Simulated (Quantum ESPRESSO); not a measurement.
**Strain and the band edges of AgCl (Chlorargyrite)**

What does a small strain do to the gap and valleys of AgCl (Chlorargyrite)?

Main program and level: Quantum ESPRESSO 7.5; DFT LDA, scalar-relativistic, plane waves, PseudoDojo norm-conserving pseudopotentials.

The database entry behind the starting cell differs from later determinations by our own check (an axis about 1.4 % short against later determinations), so it need not match the best structure at ambient conditions.

## (1) Set-up

It takes space group Fm-3m (No. 225, cubic). The conventional cell has a = 5.470 Å, b = 5.470 Å, c = 5.470 Å, α = 90.00°, β = 90.00°, γ = 90.00°. Nearest to Ag lie 6 Cl at 2.73 Å. Nearest to Cl lie 6 Ag at 2.73 Å. Farther neighbours and most contacts between anions are not listed.

## (2) Ground state

The self-consistent density of the unstrained cell, on which its band runs build.

File scf.in:

```
&CONTROL
  calculation = 'scf'
  prefix      = 'x'
  outdir      = './tmp'
  pseudo_dir  = './pseudo'
  tprnfor     = .true.
  tstress     = .true.
/
&SYSTEM
  ibrav       = 0
  nat         = 2
  ntyp        = 2
  ecutwfc     = 86.0
  occupations = 'fixed'
  nbnd        = 15
/
&ELECTRONS
  conv_thr         = 1.0d-12
  mixing_beta      = 0.7
  electron_maxstep = 100
/
ATOMIC_SPECIES
 Ag    107.8682  Ag.upf
 Cl     35.4500  Cl.upf
CELL_PARAMETERS angstrom
     0.000000000    2.735000000    2.735000000
     2.735000000    0.000000000    2.735000000
     2.735000000    2.735000000    0.000000000
ATOMIC_POSITIONS crystal
 Ag     0.000000000   0.000000000   0.000000000
 Cl     0.500000000   0.500000000   0.500000000
K_POINTS automatic
 8 8 8 0 0 0
```

Launch:

```bash
> OMP_NUM_THREADS=1 mpirun -n 8 pw.x -nk 8 -in scf.in > scf.out
```

What it wrote:

```text
Program PWSCF v.7.5

     This program is part of the open-source Quantum ESPRESSO suite
     for quantum simulation of materials; please cite
         "P. Giannozzi et al., J. Phys.:Condens. Matter 21 395502 (2009);
         "P. Giannozzi et al., J. Phys.:Condens. Matter 29 465901 (2017);
         "P. Giannozzi et al., J. Chem. Phys. 152 154105 (2020);
     in publications or presentations arising from this work. More details at

     Message from routine setup:
[...]
Total force =     0.000000     Total SCF correction =     0.000000

     Computing stress (Cartesian axis) and pressure

          total   stress  (Ry/bohr**3)                   (kbar)     P=      -37.86
  -0.00025736  -0.00000000   0.00000000          -37.86       -0.00        0.00
  -0.00000000  -0.00025736   0.00000000           -0.00      -37.86        0.00
   0.00000000   0.00000000  -0.00025736            0.00        0.00      -37.86

     Writing all to output data dir ./tmp/x.save/ :
     XML data file, charge density, pseudopotentials, collected wavefunctions

   JOB DONE.
[key lines of the parts left out:]
!    total energy              =    -342.82360845 Ry
convergence has been achieved in  10 iterations
```

Elapsed: 5 s, on 8 MPI ranks of Arm Neoverse V2, shared host; peak memory 0.08 GiB; 38 s of CPU time.

Numbers from this step:

| Item | Value |
| --- | --- |
| free energy | -4664.3528 eV |
| energy per atom | -2332.1764 eV |
| volume per atom | 20.46 Å³ |
| pressure | -3.786 GPa |
| gap on the ground-state mesh | 0.6127 eV |

At this level the gap is 0.61 eV on the k-mesh of the self-consistent run, which can miss the band edges.

## (3) Effective masses

The curvature is taken from levels at small steps around each extremum, in 13 directions and at two step lengths.

File bands.in:

```
&CONTROL
  verbosity = 'high'
  calculation = 'bands'
  prefix      = 'x'
  outdir      = './tmp'
  pseudo_dir  = './pseudo'
/
&SYSTEM
  nbnd = 21
  ibrav       = 0
  nat         = 2
  ntyp        = 2
  ecutwfc     = 86.0
  occupations = 'fixed'
/
&ELECTRONS
  diago_full_acc = .true.
  diago_thr_init = 1.0d-9
  conv_thr         = 1.0d-12
  mixing_beta      = 0.7
  electron_maxstep = 100
/
ATOMIC_SPECIES
 Ag    107.8682  Ag.upf
 Cl     35.4500  Cl.upf
CELL_PARAMETERS angstrom
     0.000000000    2.735000000    2.735000000
     2.735000000    0.000000000    2.735000000
     2.735000000    2.735000000    0.000000000
ATOMIC_POSITIONS crystal
 Ag     0.000000000   0.000000000   0.000000000
 Cl     0.500000000   0.500000000   0.500000000
K_POINTS crystal
 106
   0.000000000  0.000000000  0.000000000 1
   0.000000000  0.003482310  0.003482310 1
   0.003482310  0.000000000  0.003482310 1
   0.003482310  0.003482310  0.000000000 1
   0.002462365  0.002462365  0.004924730 1
  -0.002462365  0.002462365  0.000000000 1
   0.002462365  0.004924730  0.002462365 1
  -0.002462365  0.000000000  0.002462365 1
      [... 98 more points cut here ...]
```

Launch:

```bash
> OMP_NUM_THREADS=1 mpirun -n 8 pw.x -nk 8 -in bands.in > bands.out
```

What it wrote:

```text
[banner, memory and clock lines left out]
Program PWSCF v.7.5

     Atomic positions and unit cell read from directory:
     ./tmp/x.save/

     Message from routine setup:
     using ibrav=0 with symmetry is DISCOURAGED, use correct ibrav instead

     G-vector sticks info

     bravais-lattice index     =            0
     lattice parameter (alat)  =       7.3092  a.u.
     unit-cell volume          =     276.1205 (a.u.)^3
     number of atoms/cell      =            2
     number of atomic types    =            2
     number of electrons       =        26.00
[...]
19.1028  20.5920  21.7705  21.8122  21.8122

          k =-0.0000 0.0049 0.0000 (  3719 PWs)   bands (ev):

[...]
19.1028  20.5920  21.7705  21.8122  21.8122

          k = 0.0000-0.0000 0.0049 (  3719 PWs)   bands (ev):

[...]
19.1028  20.5920  21.7705  21.8122  21.8122

     [... levels at further points cut ...]
          k =-0.3251-0.3820 0.3251 (  3728 PWs)   bands (ev):

   -81.2084 -44.8078 -44.8047 -44.8047  -6.2782   2.8847   4.0731   4.0826
     6.2744   6.2832   6.6183   8.5073   8.5200  12.4699  14.9149  15.9063
    15.9808  21.6556  21.8378  22.2058  23.4630

     XML data file, pseudopotentials, collected wavefunctions
```

It took 10 s on 8 MPI ranks; peak memory 0.08 GiB; 81 s of CPU time.

Numbers from this step:

```yaml
gap: 0.6126 eV
least_direct_gap_at_the_extrema: 3.087 eV
```

Principal masses from central differences at 0.008 and 0.03 1/Å; none where several bands meet, where no mass tensor could be fitted or where the gap at the point is too small for a parabola; 0.04 and 0.08 1/Å away from Γ, extrapolated to zero step, since the plane-wave count jumps with k. Band extrema:

```csv
band,point,k1,k2,k3,valleys in the zone,degeneracy,E - E_VBM (eV),direct gap there (eV),m1 (m_e),m2 (m_e),m3 (m_e),DOS mass of one valley (m_e),conductivity mass (m_e),non-parabolicity (1/eV)
conduction,Γ,0,0,0,1,1,0.6126,3.087,0.246,0.246,0.246,0.246,0.246,-
valence,L,0,0,0.5,4,2,0,3.841,-,-,-,-,-,-
```

The refined gap is 0.613 eV, within a few meV of the value on the ground-state mesh.

## (4) Ground state of the strained cell: uniform, +1 %

Uniform scaling of the cell gives the volume potentials and the stiffness against it.

The cell differs from the one that the last finished run ended in (a 3.868 → 3.907 Å, b 3.868 → 3.907 Å, c 3.868 → 3.907 Å).

scf.in: that of step 2 with these lines changed.

```diff
@@ -17,3 +17,3 @@
 &ELECTRONS
-  conv_thr         = 1.0d-12
+  conv_thr         = 1.0d-10
   mixing_beta      = 0.7
@@ -25,5 +25,5 @@
 CELL_PARAMETERS angstrom
-     0.000000000    2.735000000    2.735000000
-     2.735000000    0.000000000    2.735000000
-     2.735000000    2.735000000    0.000000000
+     0.000000000    2.762350000    2.762350000
+     2.762350000    0.000000000    2.762350000
+     2.762350000    2.762350000    0.000000000
 ATOMIC_POSITIONS crystal
```

Launch:

```bash
> OMP_NUM_THREADS=1 mpirun -n 8 pw.x -nk 8 -in scf.in > scf.out
```

What it wrote:

```text
[banner, memory and clock lines left out]
Program PWSCF v.7.5

     Message from routine setup:
     using ibrav=0 with symmetry is DISCOURAGED, use correct ibrav instead

     G-vector sticks info

     bravais-lattice index     =            0
     lattice parameter (alat)  =       7.3823  a.u.
     unit-cell volume          =     284.4872 (a.u.)^3
     number of atoms/cell      =            2
     number of atomic types    =            2
     number of electrons       =        26.00
[...]
atom    2 type  2   force =     0.00000000    0.00000000   -0.00000000

     Total force =     0.000000     Total SCF correction =     0.000000

     Computing stress (Cartesian axis) and pressure

          total   stress  (Ry/bohr**3)                   (kbar)     P=      -51.29
  -0.00034864  -0.00000000   0.00000000          -51.29       -0.00        0.00
  -0.00000000  -0.00034864   0.00000000           -0.00      -51.29        0.00
   0.00000000   0.00000000  -0.00034864            0.00        0.00      -51.29

     XML data file, charge density, pseudopotentials, collected wavefunctions
[key lines of the parts left out:]
!    total energy              =    -342.82106784 Ry
convergence has been achieved in   9 iterations
```

It took 5 s on 8 MPI ranks; peak memory 0.33 GiB.

The run ends at a pressure of -5.13 GPa.

## (5) Strained cell: uniform, +1 %

The levels at the band extrema in this cell.

File bands.in:

```
&CONTROL
  verbosity = 'high'
  calculation = 'bands'
  prefix      = 'x'
  outdir      = './tmp'
  pseudo_dir  = './pseudo'
/
&SYSTEM
  nbnd = 20
  ibrav       = 0
  nat         = 2
  ntyp        = 2
  ecutwfc     = 86.0
  occupations = 'fixed'
/
&ELECTRONS
  diago_full_acc = .true.
  diago_thr_init = 1.0d-9
  conv_thr         = 1.0d-10
  mixing_beta      = 0.7
  electron_maxstep = 100
/
ATOMIC_SPECIES
 Ag    107.8682  Ag.upf
 Cl     35.4500  Cl.upf
CELL_PARAMETERS angstrom
     0.000000000    2.762350000    2.762350000
     2.762350000    0.000000000    2.762350000
     2.762350000    2.762350000    0.000000000
ATOMIC_POSITIONS crystal
 Ag     0.000000000   0.000000000   0.000000000
 Cl     0.500000000   0.500000000   0.500000000
K_POINTS crystal
 5
   0.000000000  0.000000000  0.000000000 1
   0.000000000  0.500000000  0.000000000 1
   0.500000000  0.000000000  0.000000000 1
   0.000000000  0.000000000  0.500000000 1
   0.500000000  0.500000000  0.500000000 1
```

Launch:

```bash
> OMP_NUM_THREADS=1 mpirun -n 8 pw.x -nk 8 -in bands.in > bands.out
```

What it wrote:

```text
[banner, memory and clock lines left out]
Program PWSCF v.7.5

     Atomic positions and unit cell read from directory:
     ./tmp/x.save/

     Message from routine setup:
     using ibrav=0 with symmetry is DISCOURAGED, use correct ibrav instead

     Message from routine divide_et_impera:
     suboptimal parallelization: some nodes have no k-points

     G-vector sticks info

     bravais-lattice index     =            0
     lattice parameter (alat)  =       7.3823  a.u.
     unit-cell volume          =     284.4872 (a.u.)^3
     number of atoms/cell      =            2
[...]
15.3870  21.3218  21.3218  21.3630

          k =-0.3536 0.3536 0.3536 (  3828 PWs)   bands (ev):

[...]
15.3870  21.3218  21.3218  21.3630

          k = 0.3536 0.3536-0.3536 (  3828 PWs)   bands (ev):

[...]
15.3870  21.3218  21.3218  21.3630

     [... levels at further points cut ...]
          k = 0.3536 0.3536 0.3536 (  3828 PWs)   bands (ev):

   -81.6322 -45.2300 -45.2273 -45.2273  -6.6376   2.5966   3.7526   3.7526
     5.8583   5.8583   6.1833   8.0325   8.0325  11.9545  14.4043  15.3870
    15.3870  21.3218  21.3218  21.3630

     XML data file, pseudopotentials, collected wavefunctions
```

The job ended after 1.4 s (8 MPI ranks; peak memory 0.33 GiB).

From the highest filled level of the list; bands 1 to 13 are filled. Levels at the listed points:

```csv
k1,k2,k3,band 11 (eV),band 12 (eV),band 13 (eV),band 14 (eV),band 15 (eV),band 16 (eV)
0,0,0,-2.35,-2.35,-2.35,0.6133,10.56,10.56
0,0.5,0,-1.849,0,0,3.922,6.372,7.354
0.5,0,0,-1.849,0,0,3.922,6.372,7.354
0,0,0.5,-1.849,0,0,3.922,6.372,7.354
0.5,0.5,0.5,-1.849,0,0,3.922,6.372,7.354
```

## (6) Ground state of the strained cell: uniform, -1 %

The same strain reversed: the difference of the two runs gives the linear term.

The cell differs from the one that the last finished run ended in (a 3.907 → 3.829 Å, b 3.907 → 3.829 Å, c 3.907 → 3.829 Å).

scf.in: that of step 4 with these lines changed.

```diff
@@ -25,5 +25,5 @@
 CELL_PARAMETERS angstrom
-     0.000000000    2.762350000    2.762350000
-     2.762350000    0.000000000    2.762350000
-     2.762350000    2.762350000    0.000000000
+     0.000000000    2.707650000    2.707650000
+     2.707650000    0.000000000    2.707650000
+     2.707650000    2.707650000    0.000000000
 ATOMIC_POSITIONS crystal
```

Launch:

```bash
> OMP_NUM_THREADS=1 mpirun -n 8 pw.x -nk 8 -in scf.in > scf.out
```

What it wrote:

```text
[banner, memory and clock lines left out]
Program PWSCF v.7.5

     Message from routine setup:
     using ibrav=0 with symmetry is DISCOURAGED, use correct ibrav instead

     G-vector sticks info

     bravais-lattice index     =            0
     lattice parameter (alat)  =       7.2361  a.u.
     unit-cell volume          =     267.9194 (a.u.)^3
     number of atoms/cell      =            2
     number of atomic types    =            2
     number of electrons       =        26.00
[...]
atom    2 type  2   force =     0.00000000    0.00000000    0.00000000

     Total force =     0.000000     Total SCF correction =     0.000000

     Computing stress (Cartesian axis) and pressure

          total   stress  (Ry/bohr**3)                   (kbar)     P=      -21.73
  -0.00014771  -0.00000000  -0.00000000          -21.73       -0.00       -0.00
  -0.00000000  -0.00014771  -0.00000000           -0.00      -21.73       -0.00
  -0.00000000  -0.00000000  -0.00014771           -0.00       -0.00      -21.73

     XML data file, charge density, pseudopotentials, collected wavefunctions
[key lines of the parts left out:]
!    total energy              =    -342.82527675 Ry
convergence has been achieved in   9 iterations
```

Wall time 5 s (8 MPI ranks); peak memory 0.33 GiB; 39 s of CPU time.

The run ends at a pressure of -2.17 GPa.

## (7) Strained cell: uniform, -1 %

bands.in: that of step 5 with these lines changed.

```diff
@@ -26,5 +26,5 @@
 CELL_PARAMETERS angstrom
-     0.000000000    2.762350000    2.762350000
-     2.762350000    0.000000000    2.762350000
-     2.762350000    2.762350000    0.000000000
+     0.000000000    2.707650000    2.707650000
+     2.707650000    0.000000000    2.707650000
+     2.707650000    2.707650000    0.000000000
 ATOMIC_POSITIONS crystal
```

Launch:

```bash
> OMP_NUM_THREADS=1 mpirun -n 8 pw.x -nk 8 -in bands.in > bands.out
```

What it wrote:

```text
[banner, memory and clock lines left out]
Program PWSCF v.7.5

     Atomic positions and unit cell read from directory:
     ./tmp/x.save/

     Message from routine setup:
     using ibrav=0 with symmetry is DISCOURAGED, use correct ibrav instead

     Message from routine divide_et_impera:
     suboptimal parallelization: some nodes have no k-points

     G-vector sticks info

     bravais-lattice index     =            0
     lattice parameter (alat)  =       7.2361  a.u.
     unit-cell volume          =     267.9194 (a.u.)^3
     number of atoms/cell      =            2
[...]
16.3332  22.3393  22.3393  22.6602

          k =-0.3536 0.3536 0.3536 (  3600 PWs)   bands (ev):

[...]
16.3332  22.3393  22.3393  22.6602

          k = 0.3536 0.3536-0.3536 (  3600 PWs)   bands (ev):

[...]
16.3332  22.3393  22.3393  22.6602

     [... levels at further points cut ...]
          k = 0.3536 0.3536 0.3536 (  3600 PWs)   bands (ev):

   -80.7698 -44.3710 -44.3673 -44.3673  -5.9034   3.1435   4.4045   4.4045
     6.7192   6.7192   7.0779   9.1016   9.1016  12.8578  15.8184  16.3332
    16.3332  22.3393  22.3393  22.6602

     XML data file, pseudopotentials, collected wavefunctions
```

Elapsed: 1.6 s, on 8 MPI ranks; peak memory 0.33 GiB; 11 s of CPU time.

From the highest filled level of the list; bands 1 to 13 are filled. Levels at the listed points:

```csv
k1,k2,k3,band 11 (eV),band 12 (eV),band 13 (eV),band 14 (eV),band 15 (eV),band 16 (eV)
0,0,0,-2.603,-2.603,-2.603,0.6165,10.53,10.53
0,0.5,0,-2.024,0,0,3.756,6.717,7.232
0.5,0,0,-2.024,0,0,3.756,6.717,7.232
0,0,0.5,-2.024,0,0,3.756,6.717,7.232
0.5,0.5,0.5,-2.024,0,0,3.756,6.717,7.232
```

## (8) Ground state of the strained cell: along z, +1 %

A stretch along z lowers the symmetry: it can split degenerate edges and shift valleys on the z axis against those on x and y.

The cell differs from the one that the last finished run ended in (a 3.829 → 3.887 Å, b 3.829 → 3.887 Å, c 3.829 → 3.868 Å, γ 60.0 → 59.7°).

scf.in: that of step 6 with these lines changed.

```diff
@@ -25,5 +25,5 @@
 CELL_PARAMETERS angstrom
-     0.000000000    2.707650000    2.707650000
-     2.707650000    0.000000000    2.707650000
-     2.707650000    2.707650000    0.000000000
+     0.000000000    2.735000000    2.762350000
+     2.735000000    0.000000000    2.762350000
+     2.735000000    2.735000000    0.000000000
 ATOMIC_POSITIONS crystal
```

Launch:

```bash
> OMP_NUM_THREADS=1 mpirun -n 8 pw.x -nk 8 -in scf.in > scf.out
```

What it wrote:

```text
[banner, memory and clock lines left out]
Program PWSCF v.7.5

     Message from routine setup:
     using ibrav=0 with symmetry is DISCOURAGED, use correct ibrav instead

     G-vector sticks info

     bravais-lattice index     =            0
     lattice parameter (alat)  =       7.3459  a.u.
     unit-cell volume          =     278.8817 (a.u.)^3
     number of atoms/cell      =            2
     number of atomic types    =            2
     number of electrons       =        26.00
[...]
atom    2 type  2   force =     0.00000000    0.00000000   -0.00000000

     Total force =     0.000000     Total SCF correction =     0.000000

     Computing stress (Cartesian axis) and pressure

          total   stress  (Ry/bohr**3)                   (kbar)     P=      -42.50
  -0.00028549  -0.00000000   0.00000000          -42.00       -0.00        0.00
  -0.00000000  -0.00028549  -0.00000000           -0.00      -42.00       -0.00
  -0.00000000  -0.00000000  -0.00029569           -0.00       -0.00      -43.50

     XML data file, charge density, pseudopotentials, collected wavefunctions
[key lines of the parts left out:]
!    total energy              =    -342.82284600 Ry
convergence has been achieved in   9 iterations
```

The job ended after 9.2 s (8 MPI ranks; peak memory 0.33 GiB).

The run ends at a pressure of -4.25 GPa.

## (9) Strained cell: along z, +1 %

bands.in: that of step 7 with these lines changed.

```diff
@@ -26,5 +26,5 @@
 CELL_PARAMETERS angstrom
-     0.000000000    2.707650000    2.707650000
-     2.707650000    0.000000000    2.707650000
-     2.707650000    2.707650000    0.000000000
+     0.000000000    2.735000000    2.762350000
+     2.735000000    0.000000000    2.762350000
+     2.735000000    2.735000000    0.000000000
 ATOMIC_POSITIONS crystal
```

Launch:

```bash
> OMP_NUM_THREADS=1 mpirun -n 8 pw.x -nk 8 -in bands.in > bands.out
```

What it wrote:

```text
[banner, memory and clock lines left out]
Program PWSCF v.7.5

     Atomic positions and unit cell read from directory:
     ./tmp/x.save/

     Message from routine setup:
     using ibrav=0 with symmetry is DISCOURAGED, use correct ibrav instead

     Message from routine divide_et_impera:
     suboptimal parallelization: some nodes have no k-points

     G-vector sticks info

     bravais-lattice index     =            0
     lattice parameter (alat)  =       7.3459  a.u.
     unit-cell volume          =     278.8817 (a.u.)^3
     number of atoms/cell      =            2
[...]
15.7455  21.6214  21.6843  21.7854

          k =-0.3553 0.3553 0.3518 (  3768 PWs)   bands (ev):

[...]
15.7455  21.6214  21.6843  21.7854

          k = 0.3553 0.3553-0.3518 (  3768 PWs)   bands (ev):

[...]
15.7455  21.6214  21.6843  21.7854

     [... levels at further points cut ...]
          k = 0.3553 0.3553 0.3518 (  3768 PWs)   bands (ev):

   -81.3512 -44.9500 -44.9472 -44.9469  -6.3997   2.7726   3.9474   3.9814
     6.1366   6.1416   6.4750   8.3473   8.4119  12.2480  14.8645  15.6465
    15.7455  21.6214  21.6843  21.7854

     XML data file, pseudopotentials, collected wavefunctions
```

Elapsed: 1.6 s, on 8 MPI ranks; peak memory 0.33 GiB; 11 s of CPU time.

From the highest filled level of the list; bands 1 to 13 are filled. Levels at the listed points:

```csv
k1,k2,k3,band 11 (eV),band 12 (eV),band 13 (eV),band 14 (eV),band 15 (eV),band 16 (eV)
0,0,0,-2.478,-2.478,-2.442,0.5809,10.5,10.53
0,0.5,0,-1.937,-0.0645,0,3.836,6.453,7.235
0.5,0,0,-1.937,-0.0645,0,3.836,6.453,7.235
0,0,0.5,-1.937,-0.0645,0,3.836,6.453,7.235
0.5,0.5,0.5,-1.937,-0.0645,0,3.836,6.453,7.235
```

(Part 1 of 2 ends here.)

[Launcher and loader lines and one remark on files are left out of these logs.]

[Logs are printed without paths, hosts, clocks, repeated set-up lines and the standing remarks that a program may print on its own settings, such as how far it seeks lower states.]

[Hosts, paths, dates, database ids (printed as entryN), source tags and the programs' standing remarks are cut or masked in the printed files.]
